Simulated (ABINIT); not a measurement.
# A GW chain in ABINIT: Li3OBr (Pm-3m), part 2 of 3

Aim: the G0W0 gap of Li3OBr (Pm-3m) on PBEsol with spin-orbit coupling, step by step.

ABINIT 10.8.3; PBEsol and many-body steps on it, plane waves. Known limits of the many-body steps: not at the basis limit; screening head approximate; coarse k mesh.

So far. Step 2 (Ground state): The gap is direct, at (0.500, 0.500, 0.000).

## (3) Bands along the symmetry lines

Level of this step: DFT, PBEsol with spin-orbit coupling, plane waves, norm-conserving pseudopotentials (ABINIT).

Levels along a band path, at the cheap level, show where the edges lie and whether the meshes to come will hold them.

The input, run.abi:

```
acell 3*1.0 Angstrom
rprim 
  3.948643000000 0.000000000000 0.000000000000
  0.000000000000 3.948643000000 0.000000000000
  0.000000000000 0.000000000000 3.948643000000
ntypat 3
znucl 3 35 8
natom 5
typat 1 1 1 2 3
xred 
  0.500000000000 0.000000000000 0.000000000000
  0.000000000000 0.000000000000 0.500000000000
  0.000000000000 0.500000000000 0.000000000000
  0.500000000000 0.500000000000 0.500000000000
  0.000000000000 0.000000000000 0.000000000000
pp_dirpath "pseudos"
pseudos "Li.upf, Br.upf, O.upf"
ecut 36
nspinor 2
iscf -2
irdden 1
kptopt 0
nkpt 26
kpt 
  0.00000000 0.00000000 0.00000000
  0.00000000 0.12500000 0.00000000
  0.00000000 0.25000000 0.00000000
  0.00000000 0.37500000 0.00000000
  0.00000000 0.50000000 0.00000000
  0.12500000 0.50000000 0.00000000
  0.25000000 0.50000000 0.00000000
  0.37500000 0.50000000 0.00000000
  0.50000000 0.50000000 0.00000000
  0.37500000 0.37500000 0.00000000
  0.25000000 0.25000000 0.00000000
  0.12500000 0.12500000 0.00000000
  0.00000000 0.00000000 0.00000000
  0.12500000 0.12500000 0.12500000
  0.25000000 0.25000000 0.25000000
  0.37500000 0.37500000 0.37500000
  0.50000000 0.50000000 0.50000000
  0.37500000 0.50000000 0.37500000
  0.25000000 0.50000000 0.25000000
  0.12500000 0.50000000 0.12500000
  0.00000000 0.50000000 0.00000000
  0.50000000 0.50000000 0.50000000
  0.50000000 0.50000000 0.37500000
  0.50000000 0.50000000 0.25000000
  0.50000000 0.50000000 0.12500000
  0.50000000 0.50000000 0.00000000
istwfk *1
nband 38
nbdbuf 6
tolwfr 1e-08
nstep 40
prtwf 0
prtvol 0
indata_prefix "in"
outdata_prefix "out"
tmpdata_prefix "tmp"
```

On the command line:

```bash
> OMP_NUM_THREADS=1 mpirun -n 4 abinit run.abi > log
```

Numbers of over 12 decimals in the logs are rounded to 6 here.

The program printed:

```text
.Version 10.8.3 of ABINIT. v10.8.2 released Aug 2026.

 Symmetries : space group Pm -3 m (#221); Bravais cP (primitive cubic)
[... echo of the input left out ...]
== DATASET  1 ==================================================================
-   mpi_nproc: 4, omp_nthreads: 1 (-1 if OMP is not activated)

--- !DatasetInfo
iteration_state: {dtset: 1, }
dimensions: {natom: 5, nkpt: 26, mband: 38, nsppol: 1, nspinor: 2, nspden: 1, mpw: 4337, }
cutoff_energies: {ecut:  36.0, pawecutdg:  -1.0, }
electrons: {nelect:   2.20000000E+01, charge:   0.00000000E+00, occopt:   1.00000000E+00, tsmear:   1.00000000E-02, }

 Real(R)+Recip(G) space primitive vectors, cartesian coordinates (Bohr,Bohr^-1):
 R(1)=  7.4618538  0.0000000  0.0000000  G(1)=  0.1340150  0.0000000  0.0000000
 R(2)=  0.0000000  7.4618538  0.0000000  G(2)=  0.0000000  0.1340150  0.0000000
 R(3)=  0.0000000  0.0000000  7.4618538  G(3)=  0.0000000  0.0000000  0.1340150
 Unit cell volume ucvol=  4.1547052E+02 bohr^3
 Angles (23,13,12)=  9.00000000E+01  9.00000000E+01  9.00000000E+01 degrees

 getcut: wavevector=  0.0000  0.0000  0.0000  ngfft=  45  45  45
         ecut(hartree)=     36.000   => boxcut(ratio)=   2.18318

--- Pseudopotential description ------------------------------------------------
- Li Generated using ONCVPSP code by D. R. Hamann
-  3.00000   3.00000  180509                  znucl, zion, pspdat
12 -116133 1 -1 1944                          pspcod,pspxc,lmax,lloc,mmax
     nproj     2     2     0     0
     spin-orbit psp
        nprojso     3     0     0
  pspatm : epsatm=    2.60902526
         --- l  ekb(1:nproj) -->
             0   -4.855855   -1.482424
             1   -2.171554   -0.427618
  spin-orbit 1    0.001427   -0.000365    0.000138
 pspatm: atomic psp has been read  and splines computed

- Br Generated using ONCVPSP code by D. R. Hamann
- 35.00000   7.00000  180509                  znucl, zion, pspdat
12 -116133 2 -1 1110                          pspcod,pspxc,lmax,lloc,mmax
     nproj     2     3     3     0
     spin-orbit psp
        nprojso     4     4     0
  pspatm : epsatm=   10.95331152
         --- l  ekb(1:nproj) -->
             0    0.897480    8.508361
             1    5.397627    0.895511    0.010517
             2    2.538838    0.395336    0.000606
  spin-orbit 1    0.408434   -0.256546    0.061347   -0.000368
  spin-orbit 2    0.104500   -0.012246    0.005468   -0.000075
 pspatm: atomic psp has been read  and splines computed

- O Generated using ONCVPSP code by D. R. Hamann
-  8.00000   6.00000  180509                  znucl, zion, pspdat
12 -116133 2 -1 936                           pspcod,pspxc,lmax,lloc,mmax
     nproj     2     2     2     0
     spin-orbit psp
        nprojso     2     2     0
  pspatm : epsatm=    6.23093634
         --- l  ekb(1:nproj) -->
[...]
spin-orbit 1    0.006525    0.002082
  spin-orbit 2   -0.000426    0.000283
[...]
Non-SCF case, kpt   25 (  0.50000  0.50000  0.12500), residuals and eigenvalues=
[...]
5.9423E-01  5.9607E-01
 Non-SCF case, kpt   26 (  0.50000  0.50000  0.00000), residuals and eigenvalues=
[...]
5.8695E-01  5.8788E-01

--- !ResultsGS
iteration_state: {dtset: 1, }
comment   : Summary of ground state results
lattice_vectors:
- [  7.4618538,   0.0000000,   0.0000000, ]
- [  0.0000000,   7.4618538,   0.0000000, ]
- [  0.0000000,   0.0000000,   7.4618538, ]
lattice_lengths: [   7.46185,    7.46185,    7.46185, ]
lattice_angles: [ 90.000,  90.000,  90.000, ] # degrees, (23, 13, 12)
lattice_volume:   4.1547052E+02
convergence: {deltae:  0.000E+00, res2:  0.000E+00, residm:  9.985E-09, diffor:  0.000E+00, }
etotal    :  -5.38996796E+01
entropy   :   0.00000000E+00
fermie    :   7.70022346E-02
cartesian_stress_tensor: null
pressure_GPa: null
xred      :
- [  5.0000E-01,   0.0000E+00,   0.0000E+00, Li]
- [  0.0000E+00,   0.0000E+00,   5.0000E-01, Li]
- [  0.0000E+00,   5.0000E-01,   0.0000E+00, Li]
- [  5.0000E-01,   5.0000E-01,   5.0000E-01, Br]
- [  0.0000E+00,   0.0000E+00,   0.0000E+00,  O]
cartesian_forces: null
force_length_stats: {min: null, max: null, mean: null, }

 Integrated electronic density in atomic spheres:
 ------------------------------------------------
 Atom  Sphere_radius  Integrated_density
[...]
================================================================================

 ----iterations are completed or convergence reached----

 Mean square residual over all n,k,spin=   42.147E-10; max=  99.855E-10
 reduced coordinates (array xred) for    5 atoms
[...]
0.500000000000      0.500000000000      0.500000000000
       0.000000000000      0.000000000000      0.000000000000

 cartesian coordinates (angstrom) at end:
    1      1.974322     0.000000     0.000000
    2      0.000000     0.000000     1.974322
    3      0.000000     1.974322     0.000000
    4      1.974322     1.974322     1.974322
    5      0.000000     0.000000     0.000000
 length scales=  1.889726125908  1.889726125908  1.889726125908 bohr
              =  1.000000000000  1.000000000000  1.000000000000 angstroms
 prteigrs : about to open file out_EIG
 Eigenvalues (hartree) for nkpt=  26  k points:
 kpt#   1, nband= 38, wtk=  1.00000, kpt=  0.0000  0.0000  0.0000 (reduced coord)
[...]
kpt#   2, nband= 38, wtk=  1.00000, kpt=  0.0000  0.1250  0.0000 (reduced coord)
[...]
kpt#   3, nband= 38, wtk=  1.00000, kpt=  0.0000  0.2500  0.0000 (reduced coord)
[...]
kpt#  25, nband= 38, wtk=  1.00000, kpt=  0.5000  0.5000  0.1250 (reduced coord)
[...]
0.47184    0.47184    0.57635    0.57649    0.59423    0.59607
 kpt#  26, nband= 38, wtk=  1.00000, kpt=  0.5000  0.5000  0.0000 (reduced coord)
[...]
0.03839    0.03839    0.07531    0.07531    0.07700    0.07700    0.23467    0.23467
   0.29410    0.29410    0.33988    0.33988    0.34007    0.34007    0.46891    0.46891
   0.47725    0.47725    0.58568    0.58610    0.58695    0.58788

== END DATASET(S) ==============================================================
================================================================================

 -outvars: echo values of variables after computation  --------
            nband          38
             nkpt          26
          spgroup         221
 [... the other variables as echoed above ...]

 Calculation completed.
```

The job ended after 44 s (4 MPI ranks of AMD EPYC 9R14 (Zen 4), shared host; peak memory 0.46 GiB; 2.9 min of CPU time).

Numbers from this step:

```
gap                        : 4.290 eV
k of the valence top       : 0.5, 0.5, 0
k of the conduction bottom : 0.5, 0.5, 0
least direct gap           : 4.290 eV
```

The gap is 4.290 eV, as in the run before at this level.

Electronic bands along the path, in eV, zero at the top of the highest filled band:

| point | band 19 | band 20 | band 21 | band 22 | band 23 | band 24 | band 25 | band 26 |
| --- | --- | --- | --- | --- | --- | --- | --- | --- |
| Γ | -0.37 | -0.37 | -0.37 | -0.37 | 4.45 | 4.45 | 6.06 | 6.06 |
| halfway | -0.77 | -0.77 | -0.68 | -0.68 | 5.30 | 5.30 | 5.82 | 5.82 |
| X | -1.26 | -1.26 | -1.13 | -1.13 | 5.60 | 5.60 | 6.06 | 6.06 |
| halfway | -0.64 | -0.64 | -0.40 | -0.40 | 5.01 | 5.01 | 6.80 | 6.80 |
| M | -0.05 | -0.05 | 0.00 | 0.00 | 4.29 | 4.29 | 5.91 | 5.91 |
| halfway | -0.88 | -0.88 | -0.25 | -0.25 | 5.14 | 5.14 | 7.32 | 7.32 |
| Γ | -0.37 | -0.37 | -0.37 | -0.37 | 4.45 | 4.45 | 6.06 | 6.06 |
| halfway | -0.67 | -0.67 | -0.60 | -0.60 | 6.50 | 6.50 | 7.20 | 7.20 |
| R | -0.94 | -0.94 | -0.94 | -0.94 | 7.99 | 7.99 | 7.99 | 7.99 |
| halfway | -0.51 | -0.51 | -0.28 | -0.28 | 6.24 | 6.24 | 6.38 | 6.38 |
| X | -1.26 | -1.26 | -1.13 | -1.13 | 5.60 | 5.60 | 6.06 | 6.06 |
| jump to R | -0.94 | -0.94 | -0.94 | -0.94 | 7.99 | 7.99 | 7.99 | 7.99 |
| halfway | -0.48 | -0.48 | -0.46 | -0.46 | 6.56 | 6.56 | 6.64 | 6.64 |
| M | -0.05 | -0.05 | 0.00 | 0.00 | 4.29 | 4.29 | 5.91 | 5.91 |

## (4) Empty states on the mesh, 2×2×2 mesh, 90 bands

The sums over transitions need many empty states on a uniform mesh; this step solves for them.

The input, run.abi:

```
acell 3*1.0 Angstrom
rprim 
  3.948643000000 0.000000000000 0.000000000000
  0.000000000000 3.948643000000 0.000000000000
  0.000000000000 0.000000000000 3.948643000000
ntypat 3
znucl 3 35 8
natom 5
typat 1 1 1 2 3
xred 
  0.500000000000 0.000000000000 0.000000000000
  0.000000000000 0.000000000000 0.500000000000
  0.000000000000 0.500000000000 0.000000000000
  0.500000000000 0.500000000000 0.500000000000
  0.000000000000 0.000000000000 0.000000000000
pp_dirpath "pseudos"
pseudos "Li.upf, Br.upf, O.upf"
ecut 36
nspinor 2
ngkpt 2 2 2
nshiftk 1
shiftk 0 0 0
kptopt 1
chksymbreak 0
iscf -2
irdden 1
istwfk *1
nband 90
nbdbuf 8
tolwfr 1e-09
nstep 60
prtvol 0
indata_prefix "in"
outdata_prefix "out"
tmpdata_prefix "tmp"
```

The program printed:

```text
.Version 10.8.3 of ABINIT. v10.8.2 released Aug 2026.

 Symmetries : space group Pm -3 m (#221); Bravais cP (primitive cubic)
[... echo of the input left out ...]
== DATASET  1 ==================================================================
-   mpi_nproc: 4, omp_nthreads: 1 (-1 if OMP is not activated)

--- !DatasetInfo
iteration_state: {dtset: 1, }
dimensions: {natom: 5, nkpt: 4, mband: 90, nsppol: 1, nspinor: 2, nspden: 1, mpw: 4337, }
cutoff_energies: {ecut:  36.0, pawecutdg:  -1.0, }
electrons: {nelect:   2.20000000E+01, charge:   0.00000000E+00, occopt:   1.00000000E+00, tsmear:   1.00000000E-02, }

 Real(R)+Recip(G) space primitive vectors, cartesian coordinates (Bohr,Bohr^-1):
 R(1)=  7.4618538  0.0000000  0.0000000  G(1)=  0.1340150  0.0000000  0.0000000
 R(2)=  0.0000000  7.4618538  0.0000000  G(2)=  0.0000000  0.1340150  0.0000000
 R(3)=  0.0000000  0.0000000  7.4618538  G(3)=  0.0000000  0.0000000  0.1340150
 Unit cell volume ucvol=  4.1547052E+02 bohr^3
 Angles (23,13,12)=  9.00000000E+01  9.00000000E+01  9.00000000E+01 degrees

 getcut: wavevector=  0.0000  0.0000  0.0000  ngfft=  45  45  45
         ecut(hartree)=     36.000   => boxcut(ratio)=   2.18318

--- Pseudopotential description ------------------------------------------------
- Li Generated using ONCVPSP code by D. R. Hamann
-  3.00000   3.00000  180509                  znucl, zion, pspdat
12 -116133 1 -1 1944                          pspcod,pspxc,lmax,lloc,mmax
     nproj     2     2     0     0
     spin-orbit psp
        nprojso     3     0     0
  pspatm : epsatm=    2.60902526
         --- l  ekb(1:nproj) -->
             0   -4.855855   -1.482424
             1   -2.171554   -0.427618
  spin-orbit 1    0.001427   -0.000365    0.000138
 pspatm: atomic psp has been read  and splines computed

- Br Generated using ONCVPSP code by D. R. Hamann
- 35.00000   7.00000  180509                  znucl, zion, pspdat
12 -116133 2 -1 1110                          pspcod,pspxc,lmax,lloc,mmax
     nproj     2     3     3     0
     spin-orbit psp
        nprojso     4     4     0
  pspatm : epsatm=   10.95331152
         --- l  ekb(1:nproj) -->
             0    0.897480    8.508361
             1    5.397627    0.895511    0.010517
             2    2.538838    0.395336    0.000606
  spin-orbit 1    0.408434   -0.256546    0.061347   -0.000368
  spin-orbit 2    0.104500   -0.012246    0.005468   -0.000075
 pspatm: atomic psp has been read  and splines computed

- O Generated using ONCVPSP code by D. R. Hamann
-  8.00000   6.00000  180509                  znucl, zion, pspdat
12 -116133 2 -1 936                           pspcod,pspxc,lmax,lloc,mmax
     nproj     2     2     2     0
     spin-orbit psp
        nprojso     2     2     0
  pspatm : epsatm=    6.23093634
         --- l  ekb(1:nproj) -->
[...]
spin-orbit 1    0.006525    0.002082
  spin-orbit 2   -0.000426    0.000283
[...]
1.98E-10  8.08E-10  2.44E-10  4.51E-10  7.22E-10  9.48E-10  3.13E-10  6.02E-10
  3.23E-10  6.82E-10  1.12E-10  2.32E-10  9.57E-11  1.19E-10  1.97E-10  2.53E-10
  1.47E-10  2.15E-10  2.45E-10  3.24E-10  2.64E-10  7.37E-10  5.52E-11  8.32E-10
[...]
2.10E-09  1.56E-09
 -1.5072E+00 -1.5072E+00 -1.5049E+00 -1.5049E+00 -1.5049E+00 -1.5049E+00
 -4.8215E-01 -4.8215E-01 -4.4739E-01 -4.4739E-01 -4.2001E-02 -4.2001E-02
 -3.0066E-02 -3.0066E-02 -3.0066E-02 -3.0066E-02  5.6210E-02  5.6210E-02
[...]
1.3602E+00  1.3602E+00  1.3805E+00  1.3805E+00  1.3903E+00  1.3903E+00
  1.3903E+00  1.3903E+00  1.3992E+00  1.3992E+00  1.3992E+00  1.3993E+00
 prteigrs : prtvol=0 or 1, do not print more k-points.

--- !ResultsGS
iteration_state: {dtset: 1, }
comment   : Summary of ground state results
lattice_vectors:
- [  7.4618538,   0.0000000,   0.0000000, ]
- [  0.0000000,   7.4618538,   0.0000000, ]
- [  0.0000000,   0.0000000,   7.4618538, ]
lattice_lengths: [   7.46185,    7.46185,    7.46185, ]
lattice_angles: [ 90.000,  90.000,  90.000, ] # degrees, (23, 13, 12)
lattice_volume:   4.1547052E+02
convergence: {deltae:  0.000E+00, res2:  0.000E+00, residm:  9.976E-10, diffor:  0.000E+00, }
etotal    :  -5.38996796E+01
entropy   :   0.00000000E+00
fermie    :   7.70022346E-02
cartesian_stress_tensor: null
pressure_GPa: null
xred      :
- [  5.0000E-01,   0.0000E+00,   0.0000E+00, Li]
- [  0.0000E+00,   0.0000E+00,   5.0000E-01, Li]
- [  0.0000E+00,   5.0000E-01,   0.0000E+00, Li]
- [  5.0000E-01,   5.0000E-01,   5.0000E-01, Br]
- [  0.0000E+00,   0.0000E+00,   0.0000E+00,  O]
cartesian_forces: null
force_length_stats: {min: null, max: null, mean: null, }

 Integrated electronic density in atomic spheres:
 ------------------------------------------------
 Atom  Sphere_radius  Integrated_density
[...]
================================================================================

 ----iterations are completed or convergence reached----

 Mean square residual over all n,k,spin=   39.032E-11; max=  99.760E-11
 reduced coordinates (array xred) for    5 atoms
[...]
0.500000000000      0.500000000000      0.500000000000
       0.000000000000      0.000000000000      0.000000000000

 cartesian coordinates (angstrom) at end:
    1      1.974322     0.000000     0.000000
    2      0.000000     0.000000     1.974322
    3      0.000000     1.974322     0.000000
    4      1.974322     1.974322     1.974322
    5      0.000000     0.000000     0.000000
 length scales=  1.889726125908  1.889726125908  1.889726125908 bohr
              =  1.000000000000  1.000000000000  1.000000000000 angstroms
 prteigrs : about to open file out_EIG
 Eigenvalues (hartree) for nkpt=   4  k points:
 kpt#   1, nband= 90, wtk=  0.12500, kpt=  0.0000  0.0000  0.0000 (reduced coord)
[...]
1.19167    1.19167    1.19167    1.19167    1.36019    1.36019    1.36019    1.36019
   1.38052    1.38052    1.39029    1.39029    1.39029    1.39029    1.39923    1.39923
   1.39924    1.39925
 prteigrs : prtvol=0 or 1, do not print more k-points.

== END DATASET(S) ==============================================================
================================================================================

 -outvars: echo values of variables after computation  --------
            nband          90
             nkpt           4
          spgroup         221
 [... the other variables as echoed above ...]

 Calculation completed.
```

The job ended after 42 s (4 MPI ranks; peak memory 0.4 GiB; 2.8 min of CPU time).

This step gave:

- gap: 4.290 eV
- k of the valence top: 0.5, 0.5, 0
- k of the conduction bottom: 0.5, 0.5, 0
- least direct gap: 4.290 eV
- k points computed: 4
- lowest point of the top converged band, above the valence top: 30.48 eV

On this mesh the gap is 4.290 eV.

## (5) Screening, 2×2×2 mesh, 82 bands, screening to 98 eV

The RPA dielectric matrix is built and inverted for each q.

This step: RPA screening on PBEsol with spin-orbit coupling, plane waves, norm-conserving pseudopotentials.

run.abi: that of step 4 with these lines changed.

```diff
@@ -24,10 +24,11 @@
 chksymbreak 0
-iscf -2
-irdden 1
 istwfk *1
-nband 90
-nbdbuf 8
-tolwfr 1e-09
-nstep 60
-prtvol 0
+occopt 1
+irdwfk 1
+optdriver 3
+nband 82
+ecuteps 3.6
+inclvkb 0
+awtr 1
+symchi 1
 indata_prefix "in"
```

The program printed:

```text
.Version 10.8.3 of ABINIT. v10.8.2 released Aug 2026.

 Symmetries : space group Pm -3 m (#221); Bravais cP (primitive cubic)
[... echo of the input left out ...]
== DATASET  1 ==================================================================
-   mpi_nproc: 4, omp_nthreads: 1 (-1 if OMP is not activated)

--- !DatasetInfo
iteration_state: {dtset: 1, }
dimensions: {natom: 5, nkpt: 4, mband: 82, nsppol: 1, nspinor: 2, nspden: 1, mpw: 4337, }
cutoff_energies: {ecut:  36.0, pawecutdg:  -1.0, }
electrons: {nelect:   2.20000000E+01, charge:   0.00000000E+00, occopt:   1.00000000E+00, tsmear:   1.00000000E-02, }

 SCREENING: Calculation of the susceptibility and dielectric matrices

 Based on a program developped by R.W. Godby, V. Olevano, G. Onida, and L. Reining.
 Incorporated in ABINIT by V. Olevano, G.-M. Rignanese, and M. Torrent.
.Using double precision arithmetic ; gwpc =  8

[... cell and pseudopotentials left out ...]
--------------------------------------------------------------------------------

 ==== K-mesh for the wavefunctions ====
 Number of points in the irreducible wedge :     4
[... list of points left out ...]
 Together with 48 symmetry operations and time-reversal symmetry
 yields     8 points in the full Brillouin Zone.

 ==== Q-mesh for the screening function ====
 Number of points in the irreducible wedge :     4
[... list of points left out ...]
 Together with 48 symmetry operations and time-reversal symmetry
 yields     8 points in the full Brillouin Zone.

 setmesh: FFT mesh size selected  =    27x   27x   27
          total number of points  =        19683

 vcoul_init : cutoff-mode = AUXILIARY_FUNCTION
 q-points for optical limit:   1
     1)      0.000010    0.000020    0.000030

- screening: taking advantage of time-reversal symmetry
- Maximum band index for partially occupied states nbvw = 22
- Remaining bands to be divided among processors   nbcw = 60
- Number of bands treated by each node ~15

 Number of electrons calculated from density =   22.0000; Expected =   22.0000
 average of density, n =  0.052952
 r_s =    1.6520
 omega_plasma =   22.1971 [eV]

 calculating chi0 at frequencies [eV] :
  1    0.000000E+00    0.000000E+00
  2    0.000000E+00    2.219713E+01

--------------------------------------------------------------------------------
  q-point number  1        q = ( 0.000000, 0.000000, 0.000000) [r.l.u.]
--------------------------------------------------------------------------------
[... chi0 elements left out ...]
 For q-point:  0.000010 0.000020 0.000030
  dielectric constant =   4.6976
  dielectric constant without local fields =   5.2421

  Average fulfillment of the sum rule on Im[epsilon] for q-point    1 :     40.75  [%]
[... wings left out ...]
  q-point number  2        q = ( 0.500000, 0.000000, 0.000000) [r.l.u.]
--------------------------------------------------------------------------------
[... chi0 elements left out ...]
  Average fulfillment of the sum rule on Im[epsilon] for q-point    2 :     52.91  [%]

 [... 2 further q-points ...]
```

It took 6.5 s on 4 MPI ranks; peak memory 0.78 GiB; 25 s of CPU time.

This step gave:

| Property | Result |
| --- | --- |
| ε∞ with local fields, on this mesh, along the program's q direction | 4.698 |
| the same without local fields | 5.242 |
| plasma frequency | 22.20 eV |
| plane waves in the screening matrix | 147 |

Local fields lower ε∞ by 10 %. On a Γ-centred mesh this coarse the value itself is usually too large, while a short band sum pulls it down.

(Continued in part 3 of 3.)

[Paths, hosts, dates, memory and timing lines, banners, echoed tables and standing remarks are left out of the program output.]

[Logs are printed without paths, hosts, clocks, repeated set-up lines and the standing remarks that a program may print on its own settings, such as how far it seeks lower states.]

[Runs of the session that timed out or met a known fault of the program may be left out.]

[Hosts, paths, dates, database ids (printed as entryN), source tags and the programs' standing remarks are cut or masked in the printed files.]

[G0W0 gaps are taken among the corrected bands and points alone; a level outside them can change the order at an edge.]

[Where the unnamed code stands beside ABINIT at settings called matched, ABINIT's density can come from a denser mesh and the files from another edition; pairs whose starting gaps differed by over 0.03 eV were left out, so agreement reads better than it is.]
